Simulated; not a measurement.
# Direct or indirect: ZrSe2 (P-3m1)

```
CELL_PARAMETERS angstrom
3.79800 0.00000 0.00000
-1.89900 3.28916 0.00000
0.00000 0.00000 6.19200
ATOMIC_POSITIONS crystal
Zr 0.00000 0.00000 0.00000
Se 0.66667 0.33333 0.75000
Se 0.33333 0.66667 0.25000
```

Method: PBE, independent particles, without spin-orbit coupling, line width 0.15 eV (Gaussian). The band structure gives a fundamental gap of 0.37 eV. The spectrum of vertical transitions near the edge:

| E (eV) | Im ε, E ∥ xy | Im ε, E ∥ z |
| --- | --- | --- |
| 0.00 | 0.00 | 0.00 |
| 0.12 | 0.00 | 0.00 |
| 0.24 | 0.00 | 0.00 |
| 0.36 | 0.00 | 0.00 |
| 0.48 | 0.00 | 0.00 |
| 0.60 | 0.00 | 0.00 |
| 0.72 | 0.00 | 0.00 |
| 0.84 | 0.02 | 0.00 |
| 0.96 | 0.38 | 0.08 |
| 1.08 | 2.33 | 0.73 |
| 1.20 | 6.40 | 2.90 |
| 1.32 | 10.44 | 6.24 |
| 1.44 | 13.88 | 8.50 |
| 1.56 | 17.88 | 8.90 |
| 1.68 | 22.75 | 8.68 |
| 1.80 | 27.73 | 8.14 |
| 1.92 | 30.05 | 7.36 |
| 2.04 | 27.66 | 6.57 |
| 2.16 | 20.92 | 5.85 |
| 2.28 | 14.23 | 5.24 |

(1) Is the gap direct or indirect, and about where do vertical transitions set in?

Answers

(1) Indirect, by the band path, whose least direct gap is 1.05 eV. The curves fit this: they stay near zero above 0.37 eV and rise only from about 1.1 eV, though a forbidden direct transition would look alike. Lines are broadened by 0.15 eV, which spreads the edge, and phonons, which would give weak absorption from the fundamental gap up, are left out.

Measured cost of the runs behind these results (PBE, ZrSe2, 3 atoms, k-mesh 7×7×4, cutoff 420 eV), all on 4 threads of Intel Xeon Platinum 8259CL at 2.50GHz (Skylake/Cascade Lake), shared host:

| run | dense mesh | wall time |
| --- | --- | --- |
| SCF and bands | – | 2 s |
| SCF and optical response | 9×9×4 | 74 s |

[Logs are printed without paths, hosts, clocks, repeated set-up lines and the standing remarks that a program may print on its own settings, such as how far it seeks lower states.]
